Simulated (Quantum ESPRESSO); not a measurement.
# Angle-resolved view of monolayer MgCl2, strain -4 %, part 3 of 5

Wanted: the bands by layer, the work function or ionisation potential, and valence spectra of monolayer MgCl2, strain -4 %.

Quantum ESPRESSO 7.5; DFT, PBEsol, plane waves, ultrasoft GBRV pseudopotentials, scalar-relativistic.

So far, gap on the k-mesh (eV): step 2 (relaxing the atoms) 5.30.

## (5) Projected DOS and spectra

projwfc.x splits the states by atom and shell, which the spectra need, since each shell has its own cross section.

projwfc.in reads:

```
&projwfc
  prefix = 'pes'
  outdir = './tmp'
  filpdos = 'pes'
  ngauss = 0
  degauss = 0.00882
  DeltaE = 0.05
  Emin = -33.81
  Emax = 8.19
/
```

The run is started by

```bash
> OMP_NUM_THREADS=1 mpirun -n 4 projwfc.x -in projwfc.in > projwfc.out
```

What it wrote:

```text
[banner, memory and clock lines left out]
Program PROJWFC v.7.5 starts

          URL

     ./tmp/pes.save/

     IMPORTANT: XC functional enforced from input :
     Exchange-correlation= PBESOL
                           (   1   4  10   8   0   0   0)
     Any further DFT definition will be discarded
     Please, verify this is what you really want

     negative rho (up, down):  2.944E-02 0.000E+00

     Gaussian broadening (read from input): ngauss,degauss=   0    0.008820

     Calling projwave ....
     one sub-group per band group will be used

     linear algebra parallelized on   4 procs

  Problem Sizes
  natomwfc =           13
  nx       =            7
  nbnd     =           20
  nkstot   =           15
  npwx     =         1877
  nkb      =           55

     Atomic states used for projection
     (read from pseudopotential files):

     state #   1: atom   1 (Cl ), wfc  1 (l=0 m= 1)
     state #   2: atom   1 (Cl ), wfc  2 (l=1 m= 1)
     state #   3: atom   1 (Cl ), wfc  2 (l=1 m= 2)
     state #   4: atom   1 (Cl ), wfc  2 (l=1 m= 3)
     state #   5: atom   2 (Mg ), wfc  1 (l=0 m= 1)
     state #   6: atom   2 (Mg ), wfc  2 (l=1 m= 1)
     state #   7: atom   2 (Mg ), wfc  2 (l=1 m= 2)
     state #   8: atom   2 (Mg ), wfc  2 (l=1 m= 3)
     state #   9: atom   2 (Mg ), wfc  3 (l=0 m= 1)
     state #  10: atom   3 (Cl ), wfc  1 (l=0 m= 1)
     state #  11: atom   3 (Cl ), wfc  2 (l=1 m= 1)
     state #  12: atom   3 (Cl ), wfc  2 (l=1 m= 2)
     state #  13: atom   3 (Cl ), wfc  2 (l=1 m= 3)

 k =   0.0000000000  0.0000000000  0.0000000000
==== e(   1) =   -78.33355 eV ====
     psi = 0.997*[#   5]+0.001*[#   2]+0.001*[#  11]
    |psi|^2 = 1.000
==== e(   2) =   -45.30551 eV ====
     psi = 0.999*[#   6]
    |psi|^2 = 1.000
==== e(   3) =   -45.29589 eV ====
     psi = 0.499*[#   7]+0.499*[#   8]
    |psi|^2 = 1.000
==== e(   4) =   -45.29589 eV ====
     psi = 0.499*[#   7]+0.499*[#   8]
    |psi|^2 = 1.000
==== e(   5) =   -18.49575 eV ====
     psi = 0.402*[#   1]+0.402*[#  10]+0.190*[#   9]+0.002*[#   2]+0.002*[#  11]

    |psi|^2 = 0.999
==== e(   6) =   -18.12029 eV ====
     psi = 0.498*[#   1]+0.498*[#  10]
    |psi|^2 = 0.997
==== e(   7) =    -7.44805 eV ====
     psi = 0.424*[#   2]+0.424*[#  11]+0.097*[#   9]+0.023*[#   1]+0.023*[#  10]
          +0.002*[#   5]
    |psi|^2 = 0.993
==== e(   8) =    -6.54094 eV ====
     psi = 0.467*[#   3]+0.467*[#  13]+0.023*[#   4]+0.023*[#  12]
    |psi|^2 = 0.981
==== e(   9) =    -6.54094 eV ====
     psi = 0.467*[#   3]+0.467*[#  13]+0.023*[#   4]+0.023*[#  12]
    |psi|^2 = 0.981
==== e(  10) =    -6.15186 eV ====
     psi = 0.495*[#   2]+0.495*[#  11]
    |psi|^2 = 0.991
==== e(  11) =    -5.45039 eV ====
     psi = 0.473*[#   4]+0.473*[#  12]+0.024*[#   3]+0.024*[#  13]
    |psi|^2 = 0.993
==== e(  12) =    -5.45039 eV ====
     psi = 0.473*[#   4]+0.473*[#  12]+0.024*[#   3]+0.024*[#  13]
    |psi|^2 = 0.993
==== e(  13) =    -0.02019 eV ====
     psi = 0.668*[#   9]+0.070*[#   1]+0.070*[#  10]+0.061*[#   2]+0.061*[#  11]

    |psi|^2 = 0.930
==== e(  14) =     1.01874 eV ====
     psi = 0.001*[#   2]+0.001*[#  11]
    |psi|^2 = 0.004
==== e(  15) =     2.46458 eV ====
     psi = 0.013*[#   9]+0.002*[#   1]+0.002*[#  10]+0.001*[#   2]+0.001*[#  11]

    |psi|^2 = 0.018
==== e(  16) =     2.48202 eV ====

    |psi|^2 = 0.000
[...]
psi = 0.017*[#   9]+0.002*[#   2]+0.002*[#  11]
[...]
k =   0.0000000000  0.1250000000  0.0000000000
[...]
psi = 0.997*[#   5]+0.001*[#   2]+0.001*[#  11]
[...]
psi = 0.999*[#   6]
[...]
psi = 0.499*[#   7]+0.499*[#   8]
[...]
psi = 0.499*[#   7]+0.499*[#   8]
[...]
psi = 0.408*[#   1]+0.408*[#  10]+0.178*[#   9]+0.002*[#   2]+0.002*[#  11]

[...]
psi = 0.498*[#   1]+0.498*[#  10]
[...]
psi = 0.379*[#   2]+0.379*[#  11]+0.110*[#   9]+0.037*[#   3]+0.037*[#  13]
          +0.023*[#   1]+0.023*[#  10]+0.002*[#   5]+0.001*[#   4]+0.001*[#  12]

[...]
psi = 0.374*[#   3]+0.374*[#  13]+0.082*[#   2]+0.082*[#  11]+0.033*[#   4]
          +0.033*[#  12]
[...]
psi = 0.471*[#   3]+0.471*[#  13]+0.020*[#   4]+0.020*[#  12]
[...]
psi = 0.422*[#   2]+0.422*[#  11]+0.056*[#   3]+0.056*[#  13]+0.017*[#   4]
          +0.017*[#  12]
[...]
psi = 0.442*[#   4]+0.442*[#  12]+0.042*[#   2]+0.042*[#  11]+0.012*[#   3]
          +0.012*[#  13]+0.002*[#   9]
[...]
psi = 0.476*[#   4]+0.476*[#  12]+0.021*[#   3]+0.021*[#  13]
[...]
psi = 0.657*[#   9]+0.062*[#   1]+0.062*[#  10]+0.055*[#   2]+0.055*[#  11]
          +0.010*[#   3]+0.010*[#  13]+0.003*[#   4]+0.003*[#  12]
[...]
psi = 0.005*[#   9]+0.001*[#   2]+0.001*[#  11]
[...]
psi = 0.015*[#   9]+0.002*[#   1]+0.002*[#  10]+0.001*[#   2]+0.001*[#  11]

[...]
psi = 0.003*[#   9]+0.001*[#   3]+0.001*[#  13]
[...]
psi = 0.013*[#   9]+0.001*[#   2]+0.001*[#  11]
[...]
psi = 0.001*[#   4]+0.001*[#  12]
[...]
k =   0.0000000000  0.2500000000  0.0000000000
[...]
psi = 0.996*[#   5]
[...]
psi = 0.998*[#   6]
[...]
psi = 0.499*[#   7]+0.499*[#   8]+0.001*[#   6]
[...]
psi = 0.500*[#   7]+0.500*[#   8]
[...]
psi = 0.425*[#   1]+0.425*[#  10]+0.144*[#   9]+0.002*[#   2]+0.002*[#  11]

[...]
psi = 0.498*[#   1]+0.498*[#  10]
[...]
psi = 0.266*[#   3]+0.266*[#  13]+0.146*[#   2]+0.146*[#  11]+0.127*[#   9]
          +0.017*[#   1]+0.017*[#  10]+0.002*[#   5]
[...]
psi = 0.278*[#   2]+0.278*[#  11]+0.114*[#   3]+0.114*[#  13]+0.087*[#   4]
          +0.087*[#  12]+0.011*[#   9]+0.005*[#   1]+0.005*[#  10]
[...]
psi = 0.479*[#   3]+0.479*[#  13]+0.012*[#   4]+0.012*[#  12]
[...]
psi = 0.288*[#   2]+0.288*[#  11]+0.130*[#   4]+0.130*[#  12]+0.076*[#   3]
          +0.076*[#  13]
[...]
psi = 0.272*[#   4]+0.272*[#  12]+0.224*[#   2]+0.224*[#  11]
[...]
psi = 0.484*[#   4]+0.484*[#  12]+0.013*[#   3]+0.013*[#  13]
[...]
psi = 0.617*[#   9]+0.046*[#   1]+0.046*[#  10]+0.042*[#   2]+0.042*[#  11]
[...]
+0.001*[#   4]+0.001*[#  12]
[...]
+0.002*[#   1]+0.002*[#  10]
[...]
+0.001*[#  10]+0.001*[#  12]
[...]
k =   0.1250000000  0.3750000000  0.0000000000
[...]
psi = 0.997*[#   6]
[...]
+0.010*[#   1]+0.010*[#  10]+0.002*[#   5]
[...]
+0.023*[#  13]+0.013*[#   9]+0.004*[#   1]+0.004*[#  10]
[...]
+0.081*[#  13]+0.004*[#   9]+0.002*[#   1]+0.002*[#  10]
[...]
+0.011*[#  13]
[...]
+0.002*[#  13]
[...]
+0.027*[#   1]+0.027*[#  10]+0.003*[#   4]+0.003*[#  12]+0.001*[#   5]

[...]
+0.001*[#   1]+0.001*[#   4]+0.001*[#  10]+0.001*[#  12]
[...]
k =   0.1250000000 -0.5000000000  0.0000000000
[...]
psi = 0.998*[#   6]
[...]
psi = 0.496*[#   1]+0.496*[#  10]+0.002*[#   2]+0.002*[#  11]
[...]
+0.008*[#   1]+0.008*[#  10]+0.002*[#   5]
[...]
+0.002*[#  10]
[...]
psi = 0.292*[#   2]+0.292*[#  11]+0.205*[#   4]+0.205*[#  12]
[...]
+0.023*[#   1]+0.023*[#  10]+0.002*[#   5]
[...]
psi = 0.002*[#   9]
[...]
k =   0.2500000000  0.2500000000  0.0000000000
[...]
+0.016*[#   1]+0.016*[#  10]+0.002*[#   5]
[...]
+0.020*[#  12]
[...]
+0.097*[#  12]+0.005*[#   9]+0.003*[#   1]+0.003*[#  10]
[...]
+0.090*[#  13]
[...]
+0.014*[#  13]
[...]
+0.026*[#   1]+0.026*[#  10]+0.006*[#   4]+0.006*[#  12]+0.001*[#   5]

[...]
+0.002*[#  12]
[...]
psi = 0.004*[#   9]
[...]
k =   0.2500000000  0.3750000000  0.0000000000
[...]
+0.009*[#   1]+0.009*[#  10]+0.002*[#   5]
[...]
+0.047*[#  12]+0.012*[#   9]+0.002*[#   1]+0.002*[#  10]
[...]
+0.111*[#  13]+0.002*[#   1]+0.002*[#  10]+0.001*[#   9]
[...]
+0.060*[#  13]+0.004*[#   9]+0.002*[#   1]+0.002*[#  10]
[...]
+0.014*[#  13]
[...]
+0.011*[#   1]+0.011*[#  10]+0.003*[#   4]+0.003*[#  12]+0.001*[#   5]

[...]
+0.002*[#   4]+0.002*[#  12]
[...]
+0.005*[#   2]+0.005*[#  11]
[...]
+0.001*[#  11]+0.001*[#  13]
[...]
psi = 0.004*[#   9]
[...]
psi = 0.012*[#   9]
[...]
k =   0.2500000000 -0.5000000000  0.0000000000
[...]
psi = 0.994*[#   5]+0.002*[#   3]+0.002*[#  13]
[...]
psi = 0.997*[#   6]
[...]
psi = 0.499*[#   7]+0.499*[#   8]+0.001*[#   6]
[...]
+0.006*[#   1]+0.006*[#  10]+0.002*[#   5]
[...]
+0.002*[#  10]
[...]
+0.003*[#   1]+0.003*[#  10]
[...]
+0.006*[#   1]+0.006*[#  10]+0.001*[#   5]
[...]
+0.006*[#   2]+0.006*[#  11]+0.002*[#   5]
[...]
psi = 0.015*[#   9]+0.001*[#   1]+0.001*[#  10]
[...]
k =   0.3750000000  0.3750000000  0.0000000000
[...]
psi = 0.996*[#   6]
[...]
psi = 0.498*[#   7]+0.498*[#   8]+0.002*[#   6]
[...]
+0.005*[#   1]+0.005*[#  10]+0.002*[#   5]
[...]
+0.003*[#  12]+0.001*[#   6]
[...]
+0.009*[#  13]+0.003*[#   9]+0.002*[#   1]+0.002*[#  10]
[...]
+0.031*[#  13]+0.001*[#   1]+0.001*[#  10]
[...]
+0.012*[#  13]+0.002*[#   9]
[...]
+0.002*[#   1]+0.002*[#  10]
[...]
+0.005*[#   1]+0.005*[#  10]+0.003*[#   5]
[...]
psi = 0.005*[#   4]+0.005*[#  12]+0.001*[#   9]
[...]
psi = 0.033*[#   9]+0.003*[#   3]+0.003*[#  13]
[...]
psi = 0.064*[#   9]+0.005*[#   3]+0.005*[#  13]+0.001*[#   1]+0.001*[#  10]

[...]
k =   0.3750000000 -0.5000000000  0.0000000000
[...]
psi = 0.997*[#   6]
[...]
psi = 0.490*[#   1]+0.490*[#  10]+0.015*[#   9]+0.002*[#   2]+0.002*[#  11]

[...]
psi = 0.387*[#   3]+0.387*[#  13]+0.203*[#   9]+0.006*[#   2]+0.006*[#  11]
          +0.002*[#   1]+0.002*[#  10]+0.002*[#   5]
[...]
psi = 0.479*[#   3]+0.479*[#  13]+0.010*[#   2]+0.010*[#  11]+0.002*[#   6]
          +0.001*[#   9]
[...]
psi = 0.398*[#   4]+0.398*[#  12]+0.091*[#   2]+0.091*[#  11]+0.001*[#   1]
          +0.001*[#  10]
[...]
psi = 0.466*[#   2]+0.466*[#  11]+0.021*[#   3]+0.021*[#  13]+0.003*[#   9]
          +0.002*[#   1]+0.002*[#  10]
[...]
psi = 0.446*[#   4]+0.446*[#  12]+0.052*[#   2]+0.052*[#  11]
[...]
psi = 0.051*[#   9]+0.008*[#   2]+0.008*[#  11]+0.004*[#   3]+0.004*[#  13]

[...]
psi = 0.480*[#   9]+0.075*[#   3]+0.075*[#  13]+0.003*[#   2]+0.003*[#  11]
          +0.003*[#   5]+0.003*[#   1]+0.003*[#  10]
[...]
psi = 0.118*[#   9]+0.011*[#   3]+0.011*[#  13]
[...]
k =  -0.5000000000 -0.5000000000  0.0000000000
[...]
psi = 0.993*[#   5]+0.003*[#   3]+0.003*[#  13]+0.002*[#   9]
[...]
psi = 0.998*[#   6]
[...]
psi = 0.499*[#   7]+0.499*[#   8]
[...]
psi = 0.497*[#   1]+0.497*[#  10]+0.002*[#   2]+0.002*[#  11]
[...]
psi = 0.497*[#   1]+0.497*[#  10]+0.002*[#   2]+0.002*[#  11]
[...]
psi = 0.391*[#   3]+0.391*[#  13]+0.211*[#   9]+0.002*[#   5]
[...]
psi = 0.490*[#   3]+0.490*[#  13]+0.002*[#   6]
[...]
psi = 0.493*[#   4]+0.493*[#  12]
[...]
psi = 0.486*[#   2]+0.486*[#  11]+0.002*[#   1]+0.002*[#  10]
[...]
psi = 0.486*[#   2]+0.486*[#  11]+0.002*[#   1]+0.002*[#  10]
[...]
psi = 0.499*[#   4]+0.499*[#  12]
[...]
==== e(  13) =     1.40630 eV ====
     psi = 0.007*[#   2]+0.007*[#  11]
    |psi|^2 = 0.015
==== e(  14) =     1.40630 eV ====
     psi = 0.007*[#   2]+0.007*[#  11]
    |psi|^2 = 0.015
==== e(  15) =     3.00074 eV ====
     psi = 0.510*[#   9]+0.080*[#   3]+0.080*[#  13]+0.004*[#   5]
    |psi|^2 = 0.674
==== e(  16) =     3.86979 eV ====
     psi = 0.006*[#   4]+0.006*[#  12]
    |psi|^2 = 0.012
==== e(  17) =     6.07112 eV ====

    |psi|^2 = 0.001
==== e(  18) =     6.64958 eV ====

    |psi|^2 = 0.000
==== e(  19) =     6.66456 eV ====
     psi = 0.001*[#   2]+0.001*[#  11]
    |psi|^2 = 0.003
==== e(  20) =     6.66457 eV ====
     psi = 0.001*[#   2]+0.001*[#  11]
    |psi|^2 = 0.003

Lowdin Charges:

     Atom #   1: total charge =   7.6613, s =  1.9288,
     Atom #   1: total charge =   7.6613, p =  5.7324, pz=  1.9051, px=  1.8514, py=  1.9759,
     Atom #   2: total charge =   8.5189, s =  2.5191,
     Atom #   2: total charge =   8.5189, p =  5.9998, pz=  2.0000, px=  1.9999, py=  1.9999,
     Atom #   3: total charge =   7.6613, s =  1.9288,
     Atom #   3: total charge =   7.6613, p =  5.7324, pz=  1.9051, px=  1.9759, py=  1.8514,
     Spilling Parameter:   0.0066
```

Run time: 2.7 s. Hardware: 4 MPI ranks of Intel Xeon at 2.50GHz (Skylake/Cascade Lake), shared host.

Numbers from this step:

* zero of energy: valence-band maximum
* gap from the DOS mesh: 5.3 eV
* share of occupied states in no projected shell: 0.0097 of the occupied states in the window

The DOS has structure finer than the step of the table below, so its rows give means over 1 eV, whole bins alone (the curve runs from -15.0 to 10.0 eV). Peaks (eV: height): total -12.8: 11.9, -1.8: 6.06, -1.1: 9.12, 9.2: 5.75; Cl 3p -2.8: 3.1, -1.8: 5.83, -1.1: 8.94, -0.2: 4.79; Cl 3s -12.8: 11.6; Mg 3s -2.8: 0.650, 6.5: 0.658, 7.1: 1.13, 8.4: 0.831; Mg 3p* 8.0: 3.98, 9.2: 5.62, 9.7: 3.96.

* holds the states left over by the projection beside any projected weight of its own. Table of DOS by E, zero at the valence-band maximum; means over each step; values in states/eV/cell:

```csv
E (eV),total,Cl 3p,Cl 3s,Mg 3s,Mg 3p*
-14,4.6e-5,0,3.8e-5,8.5e-6,0
-13,3.95,0.0128,3.74,0.190,0.00168
-12,0.0426,1.4e-4,0.0422,2.1e-4,2.3e-5
-11,0,0,0,0,0
-10,0,0,0,0,0
-9,0,0,0,0,0
-8,0,0,0,0,0
-7,0,0,0,0,0
-6,0,0,0,0,0
-5,0,0,0,0,0
-4,0,0,0,0,0
-3,1.25,1.01,0.0195,0.213,0.0130
-2,3.21,2.99,0.0394,0.114,0.0638
-1,5.47,5.38,0.00828,0.00859,0.0724
0,2.07,2.06,0.00115,8.1e-4,0.0118
1,0,0,0,0,0
2,0,0,0,0,0
3,0,0,0,0,0
4,0,0,0,0,0
5,0.0490,0.00623,0.00655,0.0325,0.00368
6,0.464,0.0610,0.0442,0.270,0.0889
7,2.13,0.171,0.0579,0.630,1.27
8,3.45,0.118,0.0126,0.275,3.04
9,3.55,0.0505,0.00707,0.0900,3.40
```

Sums over each group's atoms; a table of it gives point samples, which can step over narrow peaks. DOS of the group against E, zero at the valence-band maximum; values in states/eV:

```csv
E (eV),layer 1: Cl 3p,layer 3: Cl 3p,layer 1: Cl 3s,layer 3: Cl 3s,layer 2: Mg 3s
-14,0,0,0,0,0
-13,0.00839,0.00839,2.20,2.20,0.388
-12,0,0,0,0,0
-11,0,0,0,0,0
-10,0,0,0,0,0
-9,0,0,0,0,0
-8,0,0,0,0,0
-7,0,0,0,0,0
-6,0,0,0,0,0
-5,0,0,0,0,0
-4,0,0,0,0,0
-3,0.570,0.570,0.00881,0.00881,0.250
-2,1.44,1.44,0.0181,0.0181,0.0823
-1,3.49,3.49,0.00694,0.00694,0.0140
0,1.11,1.11,2.4e-4,2.4e-4,2.3e-4
1,0,0,0,0,0
2,0,0,0,0,0
3,0,0,0,0,0
4,0,0,0,0,0
5,4.6e-4,4.6e-4,5.3e-4,5.3e-4,0.00508
6,0.0249,0.0249,0.0184,0.0184,0.219
7,0.0959,0.0959,0.0317,0.0317,0.701
8,0.0248,0.0248,0.00234,0.00234,0.0471
9,0.0212,0.0212,0.00284,0.00284,0.0501
```

This run's widths, added to any smearing of the DOS itself: Gaussian 0.1 eV, Lorentzian 0.2 eV plus 0.05 an eV of depth. Intensity against binding energy, zero at the valence-band maximum; values in % of the maximum within 13 eV:

```csv
binding energy (eV),21.2 eV,150 eV,1253.6 eV,1486.7 eV,9251.7 eV
-1.0,2.09,2.14,1.46,1.25,0.280
-0.5,4.78,4.82,3.19,2.72,0.500
0.0,37.1,37.0,23.8,20.2,2.98
0.5,66.4,66.3,42.6,36.1,5.34
1.0,98.5,98.5,63.5,53.9,8.11
1.5,67.8,68.0,44.1,37.4,5.92
2.0,45.9,46.6,31.2,26.7,5.28
2.5,25.3,26.5,18.9,16.4,4.37
3.0,17.8,18.6,13.3,11.5,2.97
3.5,3.58,3.79,2.78,2.42,0.723
4.0,1.67,1.82,1.42,1.25,0.465
4.5,1.03,1.17,0.992,0.891,0.408
5.0,0.711,0.865,0.808,0.738,0.404
5.5,0.526,0.696,0.725,0.673,0.426
6.0,0.407,0.599,0.698,0.658,0.467
6.5,0.326,0.546,0.711,0.679,0.526
7.0,0.267,0.524,0.758,0.732,0.607
7.5,0.223,0.529,0.841,0.819,0.715
8.0,0.189,0.561,0.968,0.950,0.861
8.5,0.162,0.624,1.16,1.14,1.06
9.0,0.141,0.730,1.43,1.42,1.35
9.5,0.124,0.900,1.85,1.83,1.78
10.0,0.110,1.18,2.51,2.50,2.45
10.5,0.0977,1.67,3.64,3.63,3.59
11.0,0.0876,2.61,5.80,5.79,5.75
11.5,-,4.73,10.6,10.6,10.6
12.0,-,10.9,24.7,24.7,24.7
12.5,-,31.9,72.6,72.6,72.6
13.0,-,38.4,87.2,87.2,87.2
13.5,-,14.7,33.4,33.4,33.3
14.0,-,5.84,13.2,13.2,13.2
14.5,-,3.01,6.76,6.76,6.73
```

Maxima picked by a test of local sharpness, so broad peaks and shoulders can be missing; peaks within 0.45 eV of a curve's cut are left out. Valence peaks, by row:

```csv
photon energy (eV),binding energy (eV),height (% of the maximum within 13 eV),main shell,its share (%)
21.2,2.74,28.77,Cl 3p,99.12
21.2,1.69,68.26,Cl 3p,99.93
21.2,1.04,100,Cl 3p,99.97
150,12.79,43.98,Cl 3s,98.67
150,2.74,30.08,Cl 3p,94.36
150,1.69,68.64,Cl 3p,98.94
150,1.04,100,Cl 3p,99.53
1254,12.79,100,Cl 3s,99.21
1254,2.74,21.43,Cl 3p,84.74
1254,1.69,44.79,Cl 3p,97.01
1254,1.04,64.5,Cl 3p,98.74
1487,12.79,100,Cl 3s,99.25
1487,2.74,18.57,Cl 3p,82.75
1487,1.69,38.09,Cl 3p,96.53
1487,1.04,54.69,Cl 3p,98.54
9252,12.79,100,Cl 3s,99.55
9252,2.74,4.807,Cl 3p,44.6
9252,1.74,6.416,Cl 3p,79.47
9252,1.04,8.263,Cl 3p,90.97
```

(Part 3 of 5 ends here.)

[Logs are printed without paths, hosts, clocks, repeated set-up lines and the standing remarks that a program may print on its own settings, such as how far it seeks lower states.]

[Hosts, paths, dates, database ids (printed as entryN), source tags and the programs' standing remarks are cut or masked in the printed files.]

[Maps of the electrostatic potential energy from the unnamed code leave out the sawtooth potential of an applied field or a dipole correction, so their vacuum need not be flat; work functions include it.]
